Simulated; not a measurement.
**Charge state 0 of H_i (6-fold void) in MgH2 (Pbcn)**

Aim: the structure, spin and electronic states of H_i (6-fold void) in MgH2 (Pbcn) with charge 0. The model is a cell of 96 host atoms with 1 H put in.

Method: plane-wave PAW DFT, r2SCAN; relaxation and single points of a defect supercell.

### Step 1. Set-up

The cell holds 97 atoms: 32 Mg and 65 H. Cell: a = 8.956 Å, b = 10.803 Å, c = 9.804 Å, α = 90.0°, β = 90.0°, γ = 90.0°. It derives from MgH2 (space group Pbcn). Nearest the centre at fractional (0.000, 0.437, 0.375): H97 at 0.00 Å, H6 at 1.94 Å, H55 at 1.94 Å, H81 at 1.95 Å, H36 at 1.95 Å, H20 at 2.03 Å, H53 at 2.03 Å, Mg49 at 2.25 Å.

The host's dielectric constants go in as inputs: (4.21, 4.31, 4.31) for the electrons alone, (11.71, 11.32, 11.39) with the ions, computed on the host (DFPT, PBEsol).

The cell's shortest repeat is 9.0 Å.

The run is spin-polarised, with the moment locked to 1 μB.

### Step 2. Relaxing the atoms, r2SCAN

Each atom starts 0.05 Å or so off its site in a random direction: a symmetric start keeps its symmetry, and would miss off-centre moves and Jahn–Teller distortions. Forces are taken at the zone centre alone. The electron count is odd, so at least one spin is unpaired; this run locks the moment at 1 μB.

File q0_M1.relax/input.yaml:

```yaml
crystal:
  lattice:
    - [4.47819636, 0.0, 0.0]
    - [0.0, 5.4013991, 0.0]
    - [0.0, 0.0, 4.90197394]
  atoms:
    - { symbol: Mg, position: [0.5, 0.83404754, 0.75] }
    - { symbol: Mg, position: [0.0, 0.66595246, 0.25] }
    - { symbol: Mg, position: [0.5, 0.16595246, 0.25] }
    - { symbol: Mg, position: [0.0, 0.33404754, 0.75] }
    - { symbol: H, position: [0.72799435, 0.89007645, 0.41977798] }
    - { symbol: H, position: [0.22799435, 0.60992355, 0.58022202] }
    - { symbol: H, position: [0.77200565, 0.60992355, 0.91977798] }
    - { symbol: H, position: [0.27200565, 0.89007645, 0.08022202] }
    - { symbol: H, position: [0.72799435, 0.10992355, 0.91977798] }
    - { symbol: H, position: [0.22799435, 0.39007645, 0.08022202] }
    - { symbol: H, position: [0.77200565, 0.39007645, 0.41977798] }
    - { symbol: H, position: [0.27200565, 0.10992355, 0.58022202] }
  supercell: [2, 2, 2]
  defects: [{ interstitial: { symbol: H, position: [0.0, 0.43716, 0.375] } }]
basis:
  ecutwfc: 500
  xc_grid: 2
hamiltonian:
  xc: r2scan
kpoints:
  mp_grid: { grid: [1, 1, 1] }
magnetization:
  spin_polarized: true
  initial_magnetization: 1
  spin_locking: { lock_magnetization: hard }
scf:
  occupations: { method: fixed }
  max_iter: 60
output:
  forces: true
  charged_corrections:
    epsilon: [4.21, 4.31, 4.31]
    static_epsilon: [11.71, 11.32, 11.39]
relax:
  f_tol: 0.02
  max_steps: 80
  random_displacement: { amplitude: 0.05, seed: 5551 }
checkpoint:
  write: "../q0_M1.relax.run"
  compress: false
  write_wavefunctions: true
  write_every: 100000
```

The run is started by

```
dft run input.yaml --threads 4 --pin off --max-ram 6594MiB --backend cpu --events-out ev --progress --plain --runs-dir out
```

Numbers of over 12 decimals in the logs are rounded to 6 here.

Output:

```text
[... repeated set-up lines and file paths are left out, and long positions are rounded to six places ...]
Warning: This run holds its total moment fixed (magnetization.spin_locking.lock_magnetization: hard) and mixes its density by anderson or broyden (scf.mixing.algorithm, typed or taken by auto). [...]
Engine: dft, aarch64-unknown-linux-gnu
Pseudopotentials: kind: paw
Pseudopotential: Mg, paw, valence charge 10, recommended cutoff 500 eV (meta_gga), Mg.paw
Pseudopotential: H, paw, valence charge 1, recommended cutoff 500 eV (meta_gga), H.paw
Functional definition: r2SCAN
  parameter k0 = 0.174
  parameter k1 = 0.065
  parameter a1 = 4.9479
  exchange = r2scan_x(k0 = k0, k1 = k1, a1 = a1)
  correlation = r2scan_c
Crystal: 97 atoms, lattice volume = 948.572 Å³
Basis set: ecut = 500 eV, 24133 PW (Γ), exchange–correlation on 144×160×144 points (8 copies of the dense FFT grid, shifted against one another)
Bands: 290, of which v1, the nominal top of the filled ones, is band 193 counted from 1 (192 counted from 0)
Symmetry: 1 space group operations
k-points: 1
Non-local potential: Mg, projectors of the file, l = 0: 3, l = 1: 2, l = 2: 1
Non-local potential: H, projectors of the file, l = 0: 2, l = 1: 1
PAW form: soft (Blöchl's): semilocal exchange-correlation on the pseudo side does not see the compensation charge
PAW frozen core: Mg, regenerated for the run's functional (the file was generated under x = pbe(κ = 0.804, μ = 0.219515), c = pbe(β = 0.066725))
PAW one-centre angular grid: Mg, 302 points (default); XC on 224 Gauss nodes
PAW one-centre angular grid: H, 302 points (default); XC on 160 Gauss nodes
Initial density: superposition of atomic densities (chi_scale 0.1, normalization cell, long waves kept (reshape's long-wave potential 0.02 eV rms))
Starting moments: Σ|m| = 1 μB on 97 of 97 sites
Initial wavefunctions: pseudopotential atomic-orbital guess
Functional: x = r2scan, c = r2scan; τ floored in thin density (d = 2e-4 eV/Å³)
SCF iter   1: F=—  HF=-62710.363358 eV  |F-HF|=—  |Δ(HF+E_count)|=         —  Δρ=4.10e-2 (↑4.10e-2 ↓4.06e-2)  dr2=5.62e1  dr2_τ=8.80e-2  dr2_m=1.89e-1  M=1.000 μB ∫|m|=1.056 μB  β_m=1.20  ethr=3.10e-3  ⟨swp⟩=5.0  Hψ=1618  notcnv=0  defer=182
preconditioner: auto → Resta (q_TF=auto, 2.348 Å⁻¹)  ε∞=2.2  [insulator: Δε(μ)=2.222 eV  Ē_g=12.426 eV  n_scr=208 (ndim 8)  ℏωp=13.7 eV  f_vac=0.000  ε∞_Penn≈2.2]
spin=Collinear: Resta preconditioning applied to the charge; magnetization (m = ρ↑ − ρ↓) channel mixes plain (no charge-response kernel on spin).
SCF iter   2: F=—  HF=-62707.055862 eV  |F-HF|=—  |Δ(HF+E_count)|=    3.31e0  Δρ=2.90e-2 (↑2.88e-2 ↓2.90e-2)  dr2=2.97e1  dr2_τ=1.01e-1  dr2_m=8.57e-3  M=1.000 μB ∫|m|=1.161 μB  β_m=1.20  ethr=3.10e-3  ⟨swp⟩=2.5  Hψ=740  notcnv=0  defer=179  κ⁻¹=1.0e0(r=1)
SCF iter   3: F=—  HF=-62704.699233 eV  |F-HF|=—  |Δ(HF+E_count)|=    2.36e0  Δρ=5.69e-3 (↑4.96e-3 ↓5.69e-3)  dr2=2.93e-1  dr2_τ=1.44e1  dr2_m=3.64e-2  M=1.000 μB ∫|m|=1.826 μB  β_m=1.20  ethr=3.10e-3  ⟨swp⟩=3.0  Hψ=655  notcnv=0  defer=179  κ⁻¹=4.0e-3(r=2)
SCF iter   4: F=—  HF=-62702.262002 eV  |F-HF|=—  |Δ(HF+E_count)|=    2.44e0  Δρ=3.63e-3 (↑3.44e-3 ↓3.63e-3)  dr2=1.60e-1  dr2_τ=5.47e-3  dr2_m=4.57e-3  M=1.000 μB ∫|m|=1.277 μB  β_m=1.20  ethr=7.61e-5  ⟨swp⟩=4.5  Hψ=861  notcnv=0  defer=191  κ⁻¹=3.0e-3(r=3)
SCF iter   5: F=—  HF=-62702.443134 eV  |F-HF|=—  |Δ(HF+E_count)|=   1.81e-1  Δρ=2.30e-3 (↑2.30e-3 ↓2.17e-3)  dr2=7.31e-2  dr2_τ=2.33e-3  dr2_m=1.50e-4  M=1.000 μB ∫|m|=1.165 μB  β_m=1.20  ethr=4.15e-5  ⟨swp⟩=3.5  Hψ=636  notcnv=0  defer=191  κ⁻¹=5.1e-4(r=4)
SCF iter   6: F=—  HF=-62702.520771 eV  |F-HF|=—  |Δ(HF+E_count)|=   7.76e-2  Δρ=6.76e-4 (↑5.39e-4 ↓6.76e-4)  dr2=4.63e-3  dr2_τ=1.49e-4  dr2_m=4.25e-4  M=1.000 μB ∫|m|=1.162 μB  β_m=1.20  ethr=1.90e-5  ⟨swp⟩=3.0  Hψ=537  notcnv=0  defer=191  κ⁻¹=1.4e-4(r=5)
SCF iter   7: F=—  HF=-62702.526017 eV  |F-HF|=—  |Δ(HF+E_count)|=   5.25e-3  Δρ=1.71e-4 (↑1.45e-4 ↓1.71e-4)  dr2=5.52e-4  dr2_τ=7.52e-6  dr2_m=1.45e-5  M=1.000 μB ∫|m|=1.154 μB  β_m=1.20  ethr=1.20e-6  ⟨swp⟩=2.5  Hψ=722  notcnv=0  defer=191  κ⁻¹=1.3e-5(r=6)
SCF iter   8: F=—  HF=-62702.526103 eV  |F-HF|=—  |Δ(HF+E_count)|=   8.51e-5  Δρ=8.63e-5 (↑7.29e-5 ↓8.63e-5)  dr2=1.38e-4  dr2_τ=1.67e-6  dr2_m=5.15e-6  M=1.000 μB ∫|m|=1.152 μB  β_m=1.20  ethr=1.43e-7  ⟨swp⟩=2.0  Hψ=722  notcnv=0  defer=191  κ⁻¹=3.0e-6(r=7)
SCF iter   9: F=—  HF=-62702.526187 eV  |F-HF|=—  |Δ(HF+E_count)|=   8.42e-5  Δρ=2.85e-5 (↑2.85e-5 ↓2.61e-5)  dr2=1.52e-5  dr2_τ=3.65e-7  dr2_m=7.11e-7  M=1.000 μB ∫|m|=1.152 μB  β_m=1.20  ethr=3.58e-8  ⟨swp⟩=2.5  Hψ=790  notcnv=0  defer=191  κ⁻¹=3.1e-7(r=8)
SCF iter  10: F=—  HF=-62702.526207 eV  |F-HF|=—  |Δ(HF+E_count)|=   2.00e-5  Δρ=1.67e-5 (↑1.58e-5 ↓1.67e-5)  dr2=6.04e-6  dr2_τ=1.24e-7  dr2_m=1.29e-7  M=1.000 μB ∫|m|=1.152 μB  β_m=1.20  ethr=2.60e-9  ⟨swp⟩=3.0  Hψ=1347  notcnv=0  κ⁻¹=6.5e-8(r=8)
SCF iter  11: F=-62702.526213 eV  HF=-62702.526214 eV  |F-HF|=2.34e-7  |Δ(HF+E_count)|=   6.94e-6  Δρ=7.97e-6 (↑7.97e-6 ↓6.27e-6)  dr2=1.16e-6  dr2_τ=1.83e-8  dr2_m=8.88e-8  M=1.000 μB ∫|m|=1.152 μB  ethr=1.57e-9  ⟨swp⟩=3.0  Hψ=1103  notcnv=0
SCF 1 converged in 11 iterations: F = -62702.526213 eV  dr2 = 1.16e-6
  greatest PAW one-centre occupation: 1.000 electrons in one spin orbital (limit 2), on the Mg atom at site 61 (counted from 0), in its partial waves of l = 0
relax step   1: F+E_penalty+E_count = -62702.52621345 eV  Δ(F+E_penalty+E_count) = +0.000e0 eV  max|allowed force component| = 6.251e-1 eV/Å  Δτ_max = 0.0000 Å  (11 SCF iters, dr2 threshold 1.00e-5 eV, accepted)
[... the SCF cycles and remarks between the steps are left out from here to the last step ...]
relax step   2: F+E_penalty+E_count = -62702.84762722 eV  Δ(F+E_penalty+E_count) = -3.214e-1 eV  max|allowed force component| = 3.534e-1 eV/Å  Δτ_max = 0.1943 Å  (8 SCF iters, dr2 threshold 2.44e-5 eV, accepted)
relax step   3: F+E_penalty+E_count = -62703.14733797 eV  Δ(F+E_penalty+E_count) = -2.997e-1 eV  max|allowed force component| = 1.025e-1 eV/Å  Δτ_max = 0.0828 Å  (8 SCF iters, dr2 threshold 7.81e-6 eV, accepted)
relax step   4: F+E_penalty+E_count = -62703.18344550 eV  Δ(F+E_penalty+E_count) = -3.611e-2 eV  max|allowed force component| = 8.038e-2 eV/Å  Δτ_max = 0.2000 Å  (9 SCF iters, dr2 threshold 8.84e-7 eV, accepted)
relax step   5: F+E_penalty+E_count = -62703.19059051 eV  Δ(F+E_penalty+E_count) = -7.145e-3 eV  max|allowed force component| = 9.965e-2 eV/Å  Δτ_max = 0.1320 Å  (9 SCF iters, dr2 threshold 5.43e-7 eV, accepted)
[...]
relax step  12: F+E_penalty+E_count = -62703.26965713 eV  Δ(F+E_penalty+E_count) = -4.403e-3 eV  max|allowed force component| = 4.698e-2 eV/Å  Δτ_max = 0.0330 Å  (9 SCF iters, dr2 threshold 4.50e-7 eV, accepted)
SCF iter   1: F=—  HF=-62703.268355 eV  |F-HF|=—  |Δ(HF+E_count)|=         —  Δρ=3.06e-4 (↑3.06e-4 ↓2.55e-4)  dr2=2.21e-3  dr2_τ=4.59e-4  dr2_m=1.17e-4  M=1.000 μB ∫|m|=1.118 μB  β_m=1.20  ethr=5.82e-6  ⟨swp⟩=5.0  Hψ=1113  notcnv=0  defer=191
SCF iter   2: F=—  HF=-62703.271348 eV  |F-HF|=—  |Δ(HF+E_count)|=   2.99e-3  Δρ=1.91e-4 (↑1.91e-4 ↓1.85e-4)  dr2=1.16e-3  dr2_τ=2.84e-6  dr2_m=2.82e-6  M=1.000 μB ∫|m|=1.118 μB  β_m=1.20  ethr=5.75e-7  ⟨swp⟩=2.0  Hψ=985  notcnv=0  defer=191  κ⁻¹=1.0e0(r=1)
SCF iter   3: F=—  HF=-62703.271273 eV  |F-HF|=—  |Δ(HF+E_count)|=   7.49e-5  Δρ=1.01e-4 (↑1.01e-4 ↓1.01e-4)  dr2=3.19e-4  dr2_τ=8.54e-7  dr2_m=5.40e-7  M=1.000 μB ∫|m|=1.119 μB  β_m=1.20  ethr=3.02e-7  ⟨swp⟩=2.0  Hψ=532  notcnv=0  defer=180  κ⁻¹=2.2e-1(r=2)
SCF iter   4: F=—  HF=-62703.271266 eV  |F-HF|=—  |Δ(HF+E_count)|=   7.61e-6  Δρ=2.88e-5 (↑2.19e-5 ↓2.88e-5)  dr2=2.71e-5  dr2_τ=7.61e-8  dr2_m=4.25e-7  M=1.000 μB ∫|m|=1.119 μB  β_m=1.20  ethr=8.29e-8  ⟨swp⟩=2.0  Hψ=717  notcnv=0  defer=178  κ⁻¹=8.7e-3(r=3)
SCF iter   5: F=—  HF=-62703.271568 eV  |F-HF|=—  |Δ(HF+E_count)|=   3.02e-4  Δρ=1.06e-5 (↑1.06e-5 ↓1.04e-5)  dr2=3.95e-6  dr2_τ=2.20e-8  dr2_m=1.52e-7  M=1.000 μB ∫|m|=1.119 μB  β_m=1.20  ethr=7.03e-9  ⟨swp⟩=2.5  Hψ=625  notcnv=0  defer=178  κ⁻¹=2.5e-3(r=4)
SCF iter   6: F=—  HF=-62703.271569 eV  |F-HF|=—  |Δ(HF+E_count)|=   1.30e-6  Δρ=5.52e-6 (↑5.52e-6 ↓4.32e-6)  dr2=5.75e-7  dr2_τ=4.93e-9  dr2_m=3.16e-8  M=1.000 μB ∫|m|=1.119 μB  β_m=1.20  ethr=1.03e-9  ⟨swp⟩=2.0  Hψ=531  notcnv=0  defer=178  κ⁻¹=7.1e-4(r=5)
SCF iter   7: F=—  HF=-62703.271570 eV  |F-HF|=—  |Δ(HF+E_count)|=   5.16e-7  Δρ=2.68e-6 (↑2.45e-6 ↓2.68e-6)  dr2=1.52e-7  dr2_τ=1.28e-9  dr2_m=9.97e-10  M=1.000 μB ∫|m|=1.119 μB  β_m=1.20  ethr=1.49e-10  ⟨swp⟩=2.5  Hψ=625  notcnv=0  defer=178  κ⁻¹=4.9e-5(r=6)
SCF iter   8: F=—  HF=-62703.271570 eV  |F-HF|=—  |Δ(HF+E_count)|=   1.10e-7  Δρ=1.14e-6 (↑1.14e-6 ↓1.01e-6)  dr2=2.40e-8  dr2_τ=2.24e-10  dr2_m=8.04e-10  M=1.000 μB ∫|m|=1.119 μB  β_m=1.20  ethr=2.60e-11  ⟨swp⟩=3.0  Hψ=1324  notcnv=0  κ⁻¹=2.0e-5(r=7)
SCF iter   9: F=-62703.271570 eV  HF=-62703.271570 eV  |F-HF|=2.02e-9  |Δ(HF+E_count)|=   2.77e-8  Δρ=3.36e-7 (↑3.36e-7 ↓3.09e-7)  dr2=2.81e-9  dr2_τ=1.90e-11  dr2_m=5.95e-11  M=1.000 μB ∫|m|=1.119 μB  ethr=6.23e-12  ⟨swp⟩=3.0  Hψ=1249  notcnv=0
SCF 13 converged in 9 iterations: F = -62703.271570 eV  dr2 = 2.81e-9
relax step  13: F+E_penalty+E_count = -62703.27156968 eV  Δ(F+E_penalty+E_count) = -1.913e-3 eV  max|allowed force component| = 1.415e-2 eV/Å  Δτ_max = 0.0154 Å  (9 SCF iters, accepted)
NSCF: frozen V_eff on 1 k-points
the band table was solved once a step of the walk had ended and its energy, with any forces and stress, was formed, with the checks that follow a solve (2658 applications of the Hamiltonian). They found nothing against the state; [...]
iter 1 solved again at ethr=1.00e-12 eV; its pass at ethr=3.10e-3 eV (dr2=2.82e-9 eV) is discarded
SCF iter   1: F=—  HF=-62703.271570 eV  |F-HF|=—  |Δ(HF+E_count)|=         —  Δρ=3.36e-7 (↑3.36e-7 ↓3.09e-7)  dr2=2.82e-9  dr2_τ=1.90e-11  dr2_m=5.94e-11  M=1.000 μB ∫|m|=1.119 μB  β_m=1.20  ethr=1.00e-12  ⟨swp⟩=2.0  Hψ=1876  notcnv=0
SCF iter   2: F=-62703.271570 eV  HF=-62703.271570 eV  |F-HF|=1.18e-9  |Δ(HF+E_count)|=   1.24e-9  Δρ=2.35e-7 (↑2.31e-7 ↓2.35e-7)  dr2=1.55e-9  dr2_τ=9.42e-12  dr2_m=3.00e-12  M=1.000 μB ∫|m|=1.119 μB  ethr=1.00e-12  ⟨swp⟩=2.0  Hψ=973  notcnv=0
SCF 14 converged in 2 iterations: F = -62703.271570 eV  dr2 = 1.55e-9
NSCF: frozen V_eff on 1 k-points
the band table was solved once a step of the walk had ended and its energy, with any forces and stress, was formed, with the checks that follow a solve (1725 applications of the Hamiltonian). They found nothing against the state; [...]
SCF converged after 2 iterations
Stability not checked: this state was not tested for a lower state beside it, because the mixer in use, unlike msr1, does not test its closes by its own steps (another_mixer; see scf.mixing.algorithm and scf.lower_state_search)
Magnetization: 1.0000 μB (193.0000 up, 192.0000 down)
Absolute magnetization: 1.1181 μB (∫|ρ↑−ρ↓|, with the PAW one-centre terms)
Spin contamination: 0.0056 ħ² per cell (⟨S²⟩ above its minimum at these occupations)
Per-site moments (μB) at R_I (Å): [(0.00127937, 0.771097), (8.548798962477475e-5, 0.787919), (0.000451682, 0.787060), [... 94 left out ...]
Free energy (F): -62703.271570 eV
Harris-Foulkes:  -62703.271570 eV  (|F-HF|=1.18e-9)
Internal energy: -62703.271570 eV  (E = F + TS)
E sigma→0 (E₀):  -62703.271570 eV
Fermi energy:    4.522185 (↑ 4.522185, ↓ 1.947520) eV
--- Per-component energies (eV) ---
  E_band       = -12416.162046
  E_kinetic    = 3356.075531
  E_local      = -54708.964616  (includes V_loc(G=0)·N_el)
  E_nonlocal   = 3151.176557
  E_hartree    = 19606.682372
  E_xc         = -1489.230054
  E_vxc        = -2114.438011  (∫ρ·V_xc dr)
  E_paw        = -9513.012689  (= ΣΔE_a)
  E_vpaw       = -1427.875715  (= ΣTr[D̂ρ^β])
  E_aug_tail   = -0.030121  (compensation charges beyond the density's cutoff)
  E_vtau       = 114.529872  (kinetic-family band-sum trace: ∫τ·v_τ [+ j·A + Jᵃ·Aᵃ] dr)
  E_ewald      = -23105.129888
  E_core_change = -0.838661  (= ΣΔE_core)
  E_smearing   = -0.000000  (= −TS)
  E_closure    = 0.000000  (closes the sum)
  Σ components = -62703.271570   (vs F -62703.271570, Δ=0.00e0)
--- Forces (eV/Å), atoms counted from 1 ---
  atom   1  Mg     0.00972209    -0.00204131    -0.00133862
  atom   2  Mg    -0.00121975     0.00070902     0.00306686
  [... 3 atoms left out ...]
  atom   6  H     -0.00220877     0.00380072     0.00581557
  [... 13 atoms left out ...]
  atom  20  H     -0.00557370    -0.00144521    -0.00735153
  [... 7 atoms left out ...]
  atom  28  Mg    -0.00806328     0.00710506     0.00814096
  [... 7 atoms left out ...]
  atom  36  H     -0.01415082     0.00173216     0.01139996
  [... 12 atoms left out ...]
  atom  49  Mg     0.00346417     0.00309599    -0.00079403
  [... 3 atoms left out ...]
  atom  53  H      0.00316766     0.00009167     0.00537589
  [... 1 atom left out ...]
  atom  55  H      0.00225412    -0.00004162    -0.00011918
  [... 25 atoms left out ...]
  atom  81  H      0.00234063     0.00076291    -0.00536065
  [... 15 atoms left out ...]
  atom  97  H     -0.00267952    -0.00554040    -0.00854931
  max |Σ_I F_I| component: 5.58e-4 eV/Å
--- Band table (eV) ---
  k-point 0 ↑: bands = ["-74.6204", "-74.5357", "-74.4911", "-74.4841", [... 282 left out ...] "14.1853", "14.2324", "14.2411", "14.3418"]
  k-point 0 ↓: bands = ["-74.6196", "-74.5335", "-74.4910", "-74.4840", [... 282 left out ...] "14.1982", "14.2533", "14.2588", "14.3486"]
--- Relaxed structure (13 steps of the walk, 13 accepted, 0 SCFs on fresh bases) ---
  F+E_penalty+E_count = -62703.27156968 eV   max|allowed force component| = 1.415e-2 eV/Å
  atoms:
    - { symbol: Mg, position: [0.255361, 0.410839, 0.375847] }
    - { symbol: Mg, position: [0.001071, 0.332520, 0.123449] }
    [... 3 atoms left out ...]
    - { symbol: H, position: [0.116861, 0.303712, 0.288531] }
    [... 13 atoms left out ...]
    - { symbol: H, position: [0.144049, 0.438974, 0.544645] }
    [... 7 atoms left out ...]
    - { symbol: Mg, position: [-0.015835, 0.676215, 0.382441] }
    [... 7 atoms left out ...]
    - { symbol: H, position: [0.123841, 0.547143, 0.285976] }
    [... 12 atoms left out ...]
    - { symbol: Mg, position: [0.752523, 0.420258, 0.376403] }
    [... 3 atoms left out ...]
    - { symbol: H, position: [0.860487, 0.442405, 0.205936] }
    [... 1 atom left out ...]
    - { symbol: H, position: [0.887822, 0.307143, 0.459667] }
    [... 25 atoms left out ...]
    - { symbol: H, position: [0.847805, 0.563563, 0.463547] }
    [... 15 atoms left out ...]
    - { symbol: H, position: [0.045607, 0.507664, 0.345712] }
```

The job ended after 4.8 min (4 threads of Arm Neoverse V2, shared host; peak memory 2.4 GiB; 19 min of CPU time).

Relaxation path:

```
step  energy less that of the first step (eV)  largest force component (eV/Å)
   1                                   0.0000                          0.6251
   2                                  -0.3214                          0.3534
   3                                  -0.6211                          0.1025
   4                                  -0.6572                          0.0804
   5                                  -0.6644                          0.0996
   6                                  -0.6707                          0.0742
   7                                  -0.6831                          0.1041
   8                                  -0.6989                          0.0843
   9                                  -0.7190                          0.1246
  10                                  -0.7246                          0.2292
  11                                  -0.7390                          0.0697
  12                                  -0.7434                          0.0470
  13                                  -0.7454                          0.0141
```

The atoms that moved most (Å, from the sites as typed, ahead of the random displacement, the mean shift of all atoms taken out):

```
atom      dx      dy      dz  length
 H97   0.408   0.759  -0.287   0.908
Mg28  -0.143   0.097   0.073   0.187
 H81  -0.146   0.090   0.036   0.175
 H36  -0.110  -0.087  -0.040   0.146
Mg27   0.085   0.005  -0.077   0.115
 H20   0.071  -0.068   0.045   0.108
 H33  -0.076   0.017  -0.062   0.100
 H79  -0.029   0.068   0.045   0.087
```

The largest force component ends at 0.0141 eV/Å, within the tolerance of 0.02 eV/Å. The energy fell by 0.75 eV, counted from the randomly displaced start.

Neighbours of H97 at the end:

```
atom  distance (Å)
 H36         1.008
Mg28         1.936
 Mg1         2.170
 H81         2.199
 H53         2.264
 H20         2.265
  H6         2.361
 H83         2.790
Mg49         2.806
 H55         2.817
 H46         2.826
```

[end of part 1 of 2]

[Logs are printed without paths, hosts, clocks, repeated set-up lines and the standing remarks that a program may print on its own settings, such as how far it seeks lower states.]

[Hosts, paths, dates, database ids (printed as entryN), source tags and the programs' standing remarks are cut or masked in the printed files.]

[A defect's name tells the site on which it was built; relaxed atoms can leave that site.]

[For some hosts the program warned that the k-mesh of the response run may be too coarse for force constants and the static dielectric constant; such warnings are not shown here.]
